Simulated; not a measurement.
## Tm: valence-band photoemission

Wanted: projected DOS of Tm, weighted into photoemission and X-ray emission spectra, at several levels of theory.

Method: DFT, PBEsol, plane-wave PAW, default files, scalar-relativistic, in the first sound run; inputs show where later runs differ.

In doubt: a part-filled 4f shell, where there is one, can sit in one of many states, so energies may not be the lowest and differences between runs may mislead; derivatives with an open 4f shell can jump between states, which bears on forces and vibrations.

### Step 1. The starting structure

Symmetry: P6_3/mmc, No. 194, hexagonal system. The conventional cell has a = 3.513 Å, b = 3.513 Å, c = 11.247 Å, α = 90.00°, β = 90.00°, γ = 120.00°. Tm has 12 Tm at 3.47 to 3.51 Å nearest. Nearest to Tm lie 12 Tm at 3.47 to 3.51 Å.

### Step 2. Self-consistent run, DOS and bands

First the ground state, then the DOS by atom and shell, which the cross sections turn into spectra. The DOS is taken on a denser mesh than the density.

File input.yaml:

```yaml
crystal:
  lattice:
    - [3.5129903509, 0.0, 0.0]
    - [-1.7564951754, 3.0423388871, 0.0]
    - [0.0, 0.0, 11.24748319]
  atoms:
    - { symbol: Tm, position: [0.6666666667, 0.3333333333, 0.75], spin: 2.0 }
    - { symbol: Tm, position: [0.0, 0.0, 0.5], spin: 2.0 }
    - { symbol: Tm, position: [0.3333333333, 0.6666666667, 0.25], spin: 2.0 }
    - { symbol: Tm, position: [0.0, 0.0, 0.0], spin: 2.0 }
magnetization:
  spin_polarized: true
kpoints:
  mp_grid: { grid: [12, 12, 4] }
  band_path:
    path:
      - [[0.0, 0.0, 0.0], [0.5, 0.0, 0.0], [0.333333, 0.333333, 0.0], [0.0, 0.0, 0.0], [0.0, 0.0, 0.5], [0.5, 0.0, 0.5], [0.333333, 0.333333, 0.5], [0.0, 0.0, 0.5]]
      - [[0.5, 0.0, 0.5], [0.5, 0.0, 0.0]]
      - [[0.333333, 0.333333, 0.5], [0.333333, 0.333333, 0.0]]
    npoints: 10
scf:
  occupations: { method: fermi_dirac, width: 0.05 }
  n_extra_bands: 12
hamiltonian:
  xc: pbesol
  pseudopotentials: { kind: paw }
output:
  forces: true
  stress: true
  dos:
    projected: true
    de: 0.05
    e_range: [-28, 12]
    nscf_kmesh: { grid: [18, 18, 6] }
  fatbands: true
```

Launch:

```console
> dft run input.yaml --threads 4 --pin off --max-ram 8192MiB --backend cpu --events-out ev --progress --plain --runs-dir out
```

Numbers of over 12 decimals in the logs are rounded to 6 here.

Log:

```text
Warning: the band count 58 (scf.n_extra_bands) hosts the net moment |M| = 8.0000 μB (N_el = 92) but caps the reachable moment at 2·n_bands − N_el = 24.0000 μB, below the 60 bands that the automatic rule leaves for it — a moment growing past the seed, or the majority channel's smearing tail, pins there with fewer empty majority states than that count leaves; raise or omit scf.n_extra_bands unless the cap is intended
Tm: projections on atomic orbitals take those of the free atom [Kr 4d10] 4f13 5s2 5p6 5d0 6s2, of charge +0.00 (hamiltonian.pseudopotentials.projection_atoms); the dataset's partial waves leave at most 2.0e-4 of an orbital's norm unspanned inside its sphere
scf.n_extra_bands = 12 over 46 filled bands (N_el = 92.0): the run solves 58 bands
Engine: dft, aarch64-unknown-linux-gnu
Pseudopotentials: kind: paw
Pseudopotential: Tm, paw, valence charge 23, recommended cutoff 420 eV (normal), Tm.paw
Functional definition: PBEsol
  exchange = pbesol_x
  correlation = pbesol_c
Crystal: 4 atoms, lattice volume = 120.210 Å³
Basis set: ecut = 420 eV, 2359 PW (Γ), exchange–correlation on 48×48×160 points (8 copies of the dense FFT grid, shifted against one another)
Bands: 58, of which v1, the nominal top of the filled ones, is band 46 counted from 1 (45 counted from 0)
Symmetry: 24 space group operations
Space group: P63/mmc (ITA 194), of the structure as read, at distance tolerance 4.9e-5 Å
Magnetic group: BNS 194.263 (UNI 1493), of the structure as read, at distance tolerance 4.9e-5 Å
k-points: 57 of 576
Non-local potential: Tm, projectors of the file, l = 0: 3, l = 1: 2, l = 2: 2, l = 3: 3
PAW form: soft (Blöchl's): semilocal exchange-correlation on the pseudo side does not see the compensation charge
PAW frozen core: Tm, regenerated for the run's functional, and the local potential with it (the file was generated under x = pbe(κ = 0.804, μ = 0.219515), c = pbe(β = 0.066725))
PAW one-centre angular grid: Tm, 590 points (default); XC on 64 Gauss nodes
Initial density: superposition of atomic densities (chi_scale 0.1, normalization cell)
Starting moments: Σ|m| = 8 μB on 4 of 4 sites
Initial wavefunctions: pseudopotential atomic-orbital guess
Functional: x = pbesol(κ = 0.804, μ = 0.123457), c = pbesol(β = 0.046)
iter 1 solved again at ethr=7.08e-4 eV; its pass at ethr=3.10e-3 eV (dr2=6.51e-1 eV) is discarded
SCF iter   1: F=—  HF=-51181.676463 eV  |F-HF|=—  |Δ(HF+E_count)|=         —  Δρ=2.83e-2 (↑2.83e-2 ↓8.94e-3)  dr2=6.48e-1  dr2_m=2.88e-1  M=6.105 μB ∫|m|=6.105 μB  β_m=0.30  ethr=7.08e-4  ⟨swp⟩=1.9  Hψ=37924  notcnv=0
Mixer restart at iter 1: flushing history
preconditioner: auto → Kerker (q_TF=auto, 2.609 Å⁻¹)  [metal: Δε(μ)=0.000 eV  Ē_g=8.674 eV  σ=0.050 eV  W_gap=0.00  n_scr=38 (ndim 8)  ℏωp=31.0 eV  f_vac=0.000  D(μ)=64.78/eV (n_scr^D=2002)]
spin=Collinear: Kerker preconditioning applied to the charge; magnetization (m = ρ↑ − ρ↓) channel mixes plain (no charge-response kernel on spin).
SCF iter   2: F=—  HF=-51181.573133 eV  |F-HF|=—  |Δ(HF+E_count)|=   1.03e-1  Δρ=1.65e-2 (↑1.65e-2 ↓9.02e-3)  dr2=1.39e-1  dr2_m=1.66e-1  M=5.907 μB ∫|m|=5.907 μB  β_m=0.45  ethr=7.05e-4  ⟨swp⟩=3.1  Hψ=12120  notcnv=0
SCF iter   3: F=—  HF=-51182.166927 eV  |F-HF|=—  |Δ(HF+E_count)|=         —  Δρ=8.51e-3 (↑7.71e-3 ↓8.51e-3)  dr2=1.12e-1  dr2_m=3.55e-2  M=5.588 μB ∫|m|=5.592 μB  β_m=1.00  ethr=1.51e-4  ⟨swp⟩=3.0  Hψ=13192  notcnv=0  defer=189  κ⁻¹=1.0e0(r=1)
SCF iter   4: F=—  HF=-51181.863082 eV  |F-HF|=—  |Δ(HF+E_count)|=   3.04e-1  Δρ=2.85e-3 (↑2.85e-3 ↓2.05e-3)  dr2=7.79e-3  dr2_m=5.11e-3  M=5.010 μB ∫|m|=5.574 μB  β_m=0.45  ethr=5.43e-5  ⟨swp⟩=3.4  Hψ=14038  notcnv=0  defer=190
SCF iter   5: F=—  HF=-51181.843984 eV  |F-HF|=—  |Δ(HF+E_count)|=   1.91e-2  Δρ=4.78e-3 (↑2.89e-3 ↓4.78e-3)  dr2=3.47e-2  dr2_m=3.57e-3  M=4.797 μB ∫|m|=5.621 μB  β_m=0.70  ethr=8.47e-6  ⟨swp⟩=3.0  Hψ=18614  notcnv=0  defer=200
SCF iter   6: F=—  HF=-51181.885821 eV  |F-HF|=—  |Δ(HF+E_count)|=   4.18e-2  Δρ=2.19e-3 (↑1.38e-3 ↓2.19e-3)  dr2=2.49e-3  dr2_m=2.81e-3  M=4.584 μB ∫|m|=5.685 μB  β_m=0.85  ethr=8.47e-6  ⟨swp⟩=3.1  Hψ=17258  notcnv=0  defer=178
SCF iter   7: F=—  HF=-51181.914848 eV  |F-HF|=—  |Δ(HF+E_count)|=   2.90e-2  Δρ=3.48e-3 (↑2.07e-3 ↓3.48e-3)  dr2=2.35e-2  dr2_m=1.55e-3  M=4.301 μB ∫|m|=5.754 μB  β_m=0.34  ethr=2.71e-6  ⟨swp⟩=3.4  Hψ=20016  notcnv=0  defer=198  recentre
SCF iter   8: F=—  HF=-51181.903173 eV  |F-HF|=—  |Δ(HF+E_count)|=   1.17e-2  Δρ=1.69e-3 (↑7.75e-4 ↓1.69e-3)  dr2=3.12e-3  dr2_m=9.69e-4  M=4.334 μB ∫|m|=5.752 μB  β_m=0.54  ethr=2.71e-6  ⟨swp⟩=3.2  Hψ=17289  notcnv=0  defer=184
[...]
SCF 1 converged in 45 iterations: F = -51181.912689 eV  dr2 = 4.82e-9
  greatest PAW one-centre occupation: 0.997 electrons in one spin orbital (limit 2), on the Tm atom at site 2 (counted from 0), in its partial waves of l = 0
Symmetry: 8 space group operations
k-points: 129 of 576
Initial density: read from a saved state, or passed on in memory by an earlier SCF of this step, an earlier step, the calling program or the single point that the run made first
Starting moments: Σ|m| = 8 μB on 4 of 4 sites; this step starts from the density that it was given
[...]
eigensolver tolerance schedule: the retry pair's looser diagonalisation over-reported the residual by 241.74 of it (diagonalisation noise at 0.39 of the residual, at the tolerance the schedule requests for it); recorded, not acted on — ethr = c·dr2/N_el stays at c = 1.0e-1
preconditioner: auto → Kerker (q_TF=auto, 2.609 Å⁻¹)  [metal: Δε(μ)=0.000 eV  Ē_g=8.816 eV  σ=0.050 eV  W_gap=0.00  n_scr=38 (ndim 8)  ℏωp=31.0 eV  f_vac=0.000  D(μ)=38.42/eV (n_scr^D=908)]
spin=Collinear: Kerker preconditioning applied to the charge; magnetization (m = ρ↑ − ρ↓) channel mixes plain (no charge-response kernel on spin).
[...]
SCF 2 converged in 9 iterations: F = -51181.914044 eV  dr2 = 3.07e-8
Initial wavefunctions: those read from a saved state, or passed on in memory by an earlier step or the calling program
[...]
preconditioner: auto → Kerker (q_TF=auto, 2.609 Å⁻¹)  [metal: Δε(μ)=0.000 eV  Ē_g=8.822 eV  σ=0.050 eV  W_gap=0.00  n_scr=38 (ndim 8)  ℏωp=31.0 eV  f_vac=0.000  D(μ)=38.27/eV (n_scr^D=896)]
spin=Collinear: Kerker preconditioning applied to the charge; magnetization (m = ρ↑ − ρ↓) channel mixes plain (no charge-response kernel on spin).
[...]
SCF 3 converged in 3 iterations: F = -51181.914044 eV  dr2 = 2.81e-9
Symmetry: 4 space group operations
k-points: 164 of 576
[...]
eigensolver tolerance schedule: the retry pair's looser diagonalisation over-reported the residual by 395.54 of it (diagonalisation noise at 0.81 of the residual, at the tolerance the schedule requests for it); recorded, not acted on — ethr = c·dr2/N_el stays at c = 1.0e-1
spin=Collinear: Kerker preconditioning applied to the charge; magnetization (m = ρ↑ − ρ↓) channel mixes plain (no charge-response kernel on spin).
[...]
SCF 4 converged in 8 iterations: F = -51181.923933 eV  dr2 = 4.03e-10
[...]
preconditioner: auto → Kerker (q_TF=auto, 2.609 Å⁻¹)  [metal: Δε(μ)=0.000 eV  Ē_g=8.824 eV  σ=0.050 eV  W_gap=0.00  n_scr=38 (ndim 8)  ℏωp=31.0 eV  f_vac=0.000  D(μ)=38.63/eV (n_scr^D=908)]
spin=Collinear: Kerker preconditioning applied to the charge; magnetization (m = ρ↑ − ρ↓) channel mixes plain (no charge-response kernel on spin).
[...]
SCF 5 converged in 3 iterations: F = -51181.923933 eV  dr2 = 7.49e-11
Symmetry: 2 space group operations
k-points: 292 of 576
[...]
eigensolver tolerance schedule: the retry pair's looser diagonalisation over-reported the residual by 18280.26 of it (diagonalisation noise at an unbounded share of the residual, at the tolerance the schedule requests for it); recorded, not acted on — ethr = c·dr2/N_el stays at c = 1.0e-1
spin=Collinear: Kerker preconditioning applied to the charge; magnetization (m = ρ↑ − ρ↓) channel mixes plain (no charge-response kernel on spin).
[...]
SCF 6 converged in 4 iterations: F = -51181.923933 eV  dr2 = 4.37e-8
k-points: 164 of 576 (time reversal used)
[...]
eigensolver tolerance schedule: the retry pair's looser diagonalisation over-reported the residual by 19838.81 of it (diagonalisation noise at an unbounded share of the residual, at the tolerance the schedule requests for it); recorded, not acted on — ethr = c·dr2/N_el stays at c = 1.0e-1
spin=Collinear: Kerker preconditioning applied to the charge; magnetization (m = ρ↑ − ρ↓) channel mixes plain (no charge-response kernel on spin).
[...]
SCF iter   3: F=—  HF=-51181.924086 eV  |F-HF|=—  |Δ(HF+E_count)|=   6.32e-4  Δρ=6.02e-3 (↑1.00e-4 ↓6.02e-3)  dr2=3.97e-2  dr2_m=9.70e-3  M=4.171 μB ∫|m|=5.754 μB  ethr=1.09e-6  ⟨swp⟩=1.9  Hψ=50206  notcnv=0
SCF iter   4: F=—  HF=-51181.923935 eV  |F-HF|=—  |Δ(HF+E_count)|=   1.51e-4  Δρ=6.18e-4 (↑5.36e-6 ↓6.18e-4)  dr2=4.18e-4  dr2_m=1.03e-4  M=4.171 μB ∫|m|=5.753 μB  ethr=1.09e-6  ⟨swp⟩=1.0  Hψ=39360  notcnv=0
SCF iter   5: F=—  HF=-51181.923933 eV  |F-HF|=—  |Δ(HF+E_count)|=   1.73e-6  Δρ=3.80e-5 (↑2.76e-7 ↓3.80e-5)  dr2=1.57e-6  dr2_m=3.93e-7  M=4.171 μB ∫|m|=5.753 μB  ethr=8.58e-7  ⟨swp⟩=1.0  Hψ=39360  notcnv=0
SCF iter   6: F=—  HF=-51181.923933 eV  |F-HF|=—  |Δ(HF+E_count)|=   1.42e-9  Δρ=3.28e-5 (↑2.90e-7 ↓3.28e-5)  dr2=1.17e-6  dr2_m=2.92e-7  M=4.171 μB ∫|m|=5.753 μB  ethr=3.23e-9  ⟨swp⟩=1.0  Hψ=39360  notcnv=0
SCF iter   7: F=-51181.923933 eV  HF=-51181.923933 eV  |F-HF|=7.76e-9  |Δ(HF+E_count)|=   4.81e-9  Δρ=2.67e-6 (↑4.61e-8 ↓2.67e-6)  dr2=7.80e-9  dr2_m=2.01e-9  M=4.171 μB ∫|m|=5.753 μB  ethr=1.09e-10  ⟨swp⟩=1.0  Hψ=39361  notcnv=0
an SCF along what the orbitals of the run's state read of its open shells (or to have them read: on a GPU, or by another smearing), with 22 of the crystal's symmetry operations given up (164 k-points in place of 57), reached no lower state that the run goes on to. This is no proof of a minimum
k-points: 129 of 576 (time reversal used)
iter 1 solved again at ethr=1.09e-10 eV; its pass at ethr=1.09e-6 eV (dr2=1.16e-6 eV) is discarded
SCF iter   1: F=—  HF=-51181.912689 eV  |F-HF|=—  |Δ(HF+E_count)|=         —  Δρ=2.11e-6 (↑1.94e-8 ↓2.11e-6)  dr2=4.80e-9  dr2_m=1.22e-9  M=4.092 μB ∫|m|=5.810 μB  ethr=1.09e-10  ⟨swp⟩=3.6  Hψ=194382  notcnv=0
eigensolver tolerance schedule: the retry pair's looser diagonalisation over-reported the residual by 238.67 of it (diagonalisation noise at 0.38 of the residual, at the tolerance the schedule requests for it); recorded, not acted on — ethr = c·dr2/N_el stays at c = 1.0e-1
spin=Collinear: Kerker preconditioning applied to the charge; magnetization (m = ρ↑ − ρ↓) channel mixes plain (no charge-response kernel on spin).
SCF iter   2: F=—  HF=-51181.914580 eV  |F-HF|=—  |Δ(HF+E_count)|=   1.89e-3  Δρ=8.07e-3 (↑5.32e-4 ↓8.07e-3)  dr2=6.76e-2  dr2_m=1.71e-2  M=4.046 μB ∫|m|=5.737 μB  ethr=1.09e-6  ⟨swp⟩=2.6  Hψ=79109  notcnv=0
SCF iter   3: F=—  HF=-51181.913982 eV  |F-HF|=—  |Δ(HF+E_count)|=   5.98e-4  Δρ=3.86e-3 (↑1.14e-4 ↓3.86e-3)  dr2=1.63e-2  dr2_m=4.16e-3  M=4.108 μB ∫|m|=5.796 μB  ethr=1.09e-6  ⟨swp⟩=2.7  Hψ=52111  notcnv=0
SCF iter   4: F=—  HF=-51181.913968 eV  |F-HF|=—  |Δ(HF+E_count)|=   1.49e-5  Δρ=2.45e-4 (↑2.46e-5 ↓2.45e-4)  dr2=8.94e-5  dr2_m=1.69e-5  M=4.110 μB ∫|m|=5.796 μB  ethr=1.09e-6  ⟨swp⟩=1.5  Hψ=32730  notcnv=0
NSCF: frozen V_eff on 93 k-points
NSCF: frozen V_eff on 524 k-points
SCF converged after 3 iterations
Stability not told: the lowest value that the SCF's own minimisation read on its close, 8.0e-2 (residual 6.5e-3), is positive but too near zero to vouch for directions that it does not look along: no lower mode is shown, and none is ruled out
Magnetization: 4.1706 μB (48.0853 up, 43.9147 down)
Absolute magnetization: 5.7409 μB (∫|ρ↑−ρ↓|, with the PAW one-centre terms)
Spin contamination: 0.5896 ħ² per cell (⟨S²⟩ above its minimum at these occupations)
Per-site moments (μB) at R_I (Å): [(1.158976, 1.430151), (1.146921, 1.430151), (1.158976, 1.430151), (1.146921, 1.430151)]
Free energy (F): -51181.923933 eV
Harris-Foulkes:  -51181.923933 eV  (|F-HF|=4.37e-11)
Internal energy: -51181.622259 eV  (E = F + TS)
E sigma→0 (E₀):  -51181.773096 eV
Entropy (-TS):   -0.301674 eV (-75.419 meV/atom)
Fermi energy:    12.426485 eV
--- Per-component energies (eV) ---
  E_band       = 129.060526
  E_kinetic    = 1423.028427
  E_local      = -24068.418939  (includes V_loc(G=0)·N_el)
  E_nonlocal   = 5975.763520
  E_hartree    = 10093.559606
  E_xc         = -662.839956
  E_vxc        = -783.932825  (∫ρ·V_xc dr)
  E_paw        = -29794.946116  (= ΣΔE_a)
  E_vpaw       = -2604.498536  (= ΣTr[D̂ρ^β])
  E_aug_tail   = -0.000003  (compensation charges beyond the density's cutoff)
  E_ewald      = -14151.960282
  E_core_change = 4.191485  (= ΣΔE_core)
  E_smearing   = -0.301674  (= −TS)
  E_closure    = 0.000000  (closes the sum)
  Σ components = -51181.923933   (vs F -51181.923933, Δ=0.00e0)
--- Forces (eV/Å), atoms counted from 1 ---
  atom   1  Tm    -0.00147557    -0.00085192    -0.00000000
  atom   2  Tm     0.00000000     0.00000000     0.00000000
  atom   3  Tm     0.00147557     0.00085192     0.00000000
  atom   4  Tm     0.00000000     0.00000000     0.00000000
  max |Σ_I F_I| component: 1.51e-28 eV/Å
--- Stress (GPa, compression-positive) ---
        0.889139      -0.012946      -0.018316
       -0.012946       0.904088       0.031725
       -0.018316       0.031724       1.957047
  P = ⅓ Tr σ = 1.2501 GPa (12.501 kbar)
--- Band table (eV; the first three rows and the last of 328) ---
  k-point 0 ↑: bands = [... 42 lower, 11.4727, 11.4758, 11.4894, 11.4897, 11.5073, 11.5073, 13.6815, 14.1439, ... 8 higher]
  k-point 1 ↑: bands = [... 42 lower, 11.4724, 11.4754, 11.4834, 11.4835, 11.5072, 11.5072, 13.6508, 13.8219, ... 8 higher]
  k-point 2 ↑: bands = [... 42 lower, 11.4659, 11.4659, 11.4761, 11.4761, 11.5072, 11.5072, 13.6560, 13.6560, ... 8 higher]
  k-point 163 ↓: bands = [... 42 lower, 12.4154, 12.4154, 12.4449, 12.4449, 12.4693, 12.4693, 12.5759, 12.5759, ... 8 higher]
```

Run time: 20 min. Hardware: 4 threads of Arm Neoverse V2, shared host; peak memory 6 GiB; 80 min of CPU time.

This step gave:

| Item | Value |
| --- | --- |
| free energy | -51181.9239 eV |
| energy at zero smearing | -51181.7731 eV |
| smearing term TS | 0.3017 eV |
| Fermi energy | 12.43 eV |
| magnetization | 4.171 μB |
| absolute magnetization | 5.741 μB |
| site moments | 1.159, 1.147, 1.159, 1.147 μB |
| symmetry operations | 4 |
| pressure | 1.250 GPa |
| zero of energy | Fermi level |
| share of occupied states in no projected shell | 7.00e-4 of the occupied states in the window |
| DOS at the Fermi level | 43.77 states/eV/cell |

The electronic bands at the labelled points (eV, zero at the Fermi level; # counts the bands kept):

| point | up #31 | up #32 | up #33 | up #34 | down #27 | down #28 | down #29 | down #30 |
| --- | --- | --- | --- | --- | --- | --- | --- | --- |
| Γ | -0.92 | -0.92 | 1.25 | 1.72 | -0.05 | -0.02 | -0.02 | -0.01 |
| halfway | -0.94 | -0.46 | 0.34 | 1.00 | -0.07 | -0.03 | 0.01 | 0.03 |
| M | -0.86 | -0.81 | 0.03 | 0.21 | -0.06 | 0.00 | 0.01 | 0.02 |
| halfway | -0.54 | -0.50 | 0.10 | 0.24 | -0.03 | 0.03 | 0.04 | 0.04 |
| K | -0.10 | 0.03 | 0.03 | 0.13 | -0.01 | 0.04 | 0.04 | 0.05 |
| halfway | -0.95 | -0.06 | 0.20 | 0.81 | -0.05 | -0.03 | 0.01 | 0.03 |
| Γ | -0.92 | -0.92 | 1.25 | 1.72 | -0.05 | -0.02 | -0.02 | -0.01 |
| halfway | -0.92 | -0.92 | 1.22 | 1.40 | -0.05 | -0.03 | -0.01 | 0.01 |
| A | -0.92 | -0.92 | 1.23 | 1.23 | -0.04 | -0.04 | 0.01 | 0.01 |
| halfway | -0.94 | -0.94 | 0.54 | 0.54 | -0.06 | -0.06 | 0.02 | 0.02 |
| L | -0.95 | -0.95 | 0.03 | 0.03 | -0.01 | -0.01 | 0.02 | 0.02 |
| halfway | -0.70 | -0.69 | 0.24 | 0.24 | -0.01 | 0.03 | 0.03 | 0.04 |
| H | -0.04 | -0.04 | 0.03 | 0.03 | 0.04 | 0.04 | 0.07 | 0.10 |
| halfway | -0.77 | -0.76 | 0.52 | 0.52 | -0.05 | -0.05 | 0.02 | 0.03 |
| A | -0.92 | -0.92 | 1.23 | 1.23 | -0.04 | -0.04 | 0.01 | 0.01 |
| jump to L | -0.95 | -0.95 | 0.03 | 0.03 | -0.01 | -0.01 | 0.02 | 0.02 |
| halfway | -0.90 | -0.88 | -0.04 | 0.16 | -0.03 | -0.01 | 0.01 | 0.02 |
| M | -0.86 | -0.81 | 0.03 | 0.21 | -0.06 | 0.00 | 0.01 | 0.02 |
| jump to H | -0.04 | -0.04 | 0.03 | 0.03 | 0.04 | 0.04 | 0.07 | 0.10 |
| halfway | -0.07 | 0.03 | 0.03 | 0.06 | 0.01 | 0.04 | 0.05 | 0.06 |
| K | -0.10 | 0.03 | 0.03 | 0.13 | -0.01 | 0.04 | 0.04 | 0.05 |

Of the projections kept (Tm s, Tm d, Tm f, not projected), the largest for each band there; the rest of the weight can lie on other orbitals:

| point | up #31 | up #32 | up #33 | up #34 | down #27 | down #28 | down #29 | down #30 |
| --- | --- | --- | --- | --- | --- | --- | --- | --- |
| Γ | Tm f 1.00 | Tm f 1.00 | not projected 1.00 | Tm d 0.62 | Tm f 0.97 | Tm f 1.00 | Tm f 1.00 | Tm f 1.00 |
| M | Tm d 0.49 | Tm f 0.45 | Tm d 0.92 | Tm d 0.95 | Tm f 0.99 | Tm f 0.97 | Tm f 0.99 | Tm f 1.00 |
| K | Tm d 0.87 | Tm d 0.94 | Tm d 0.94 | Tm d 0.83 | Tm f 0.96 | Tm f 1.00 | Tm f 1.00 | Tm f 0.99 |
| Γ | Tm f 1.00 | Tm f 1.00 | not projected 1.00 | Tm d 0.62 | Tm f 0.97 | Tm f 1.00 | Tm f 1.00 | Tm f 1.00 |
| A | Tm f 1.00 | Tm f 1.00 | Tm s 0.57 | Tm s 0.57 | Tm f 1.00 | Tm f 1.00 | Tm f 1.00 | Tm f 1.00 |
| L | Tm f 0.81 | Tm f 0.81 | Tm d 0.97 | Tm d 0.97 | Tm f 0.94 | Tm f 0.94 | Tm f 0.99 | Tm f 0.99 |

The DOS has structure finer than the step of the table below, so its rows give means over 1 eV, whole bins alone (the curve runs from -25.4 to 2.52 eV). Peaks (eV: height): total -1.4: 74.8, -1.1: 88.4, -0.4: 89.2, 0.0: 49.4; Tm 4f -1.4: 71.7, -1.1: 85.9, -0.4: 85.6, 0.0: 46.1; Tm 5d -0.2: 4.91, 0.3: 5.49, 0.8: 5.85, 1.7: 6.64; Tm 6s -1.9: 0.732, 0.9: 0.543, 1.8: 0.637, 2.3: 0.459; Tm 6p* -0.1: 0.181, 0.9: 0.593, 1.9: 0.465, 2.3: 0.471.

* holds the states left over by the projection beside any projected weight of its own. The DOS by E, zero at the Fermi level; means over each step; values in states/eV/cell:

| E (eV) | total | Tm 4f | Tm 5d | Tm 6s | Tm 6p* | Tm 5p |
| --- | --- | --- | --- | --- | --- | --- |
| -24 | 5.67 | 0.00145 | 0.152 | 0.0375 | 0 | 5.48 |
| -23 | 18.3 | 0.00445 | 0.230 | 0.0512 | 0 | 18.0 |
| -22 | 0 | 0 | 0 | 0 | 0 | 0 |
| -21 | 0 | 0 | 0 | 0 | 0 | 0 |
| -20 | 0 | 0 | 0 | 0 | 0 | 0 |
| -19 | 0 | 0 | 0 | 0 | 0 | 0 |
| -18 | 0 | 0 | 0 | 0 | 0 | 0 |
| -17 | 0 | 0 | 0 | 0 | 0 | 0 |
| -16 | 0 | 0 | 0 | 0 | 0 | 0 |
| -15 | 0 | 0 | 0 | 0 | 0 | 0 |
| -14 | 0 | 0 | 0 | 0 | 0 | 0 |
| -13 | 0 | 0 | 0 | 0 | 0 | 0 |
| -12 | 0 | 0 | 0 | 0 | 0 | 0 |
| -11 | 0 | 0 | 0 | 0 | 0 | 0 |
| -10 | 0 | 0 | 0 | 0 | 0 | 0 |
| -9 | 0 | 0 | 0 | 0 | 0 | 0 |
| -8 | 0 | 0 | 0 | 0 | 0 | 0 |
| -7 | 0 | 0 | 0 | 0 | 0 | 0 |
| -6 | 0 | 0 | 0 | 7.3e-5 | 0 | 0 |
| -5 | 0.238 | 0 | 0.0165 | 0.218 | 0.00335 | 0 |
| -4 | 0.623 | 3.8e-4 | 0.148 | 0.457 | 0.0175 | 0 |
| -3 | 1.08 | 0.00438 | 0.464 | 0.578 | 0.0384 | 0 |
| -2 | 4.16 | 1.82 | 1.59 | 0.678 | 0.0707 | 0 |
| -1 | 30.0 | 27.1 | 2.44 | 0.376 | 0.0919 | 0 |
| 0 | 30.9 | 26.6 | 4.05 | 0.141 | 0.155 | 0 |
| 1 | 5.21 | 0.359 | 4.29 | 0.270 | 0.300 | 0 |
| 2 | 5.81 | 0.107 | 4.92 | 0.420 | 0.362 | 0 |

(Continued in part 2 of 3.)

[Logs are printed without paths, hosts, clocks, repeated set-up lines and the standing remarks that a program may print on its own settings, such as how far it seeks lower states.]

[Hosts, paths, dates, database ids (printed as entryN), source tags and the programs' standing remarks are cut or masked in the printed files.]

[Maps of the electrostatic potential energy from the program leave out the sawtooth potential of an applied field or a dipole correction, so their vacuum need not be flat; work functions include it.]

[Peak lists hold at most the 14 tallest peaks of each spectrum; further lines can be left out.]
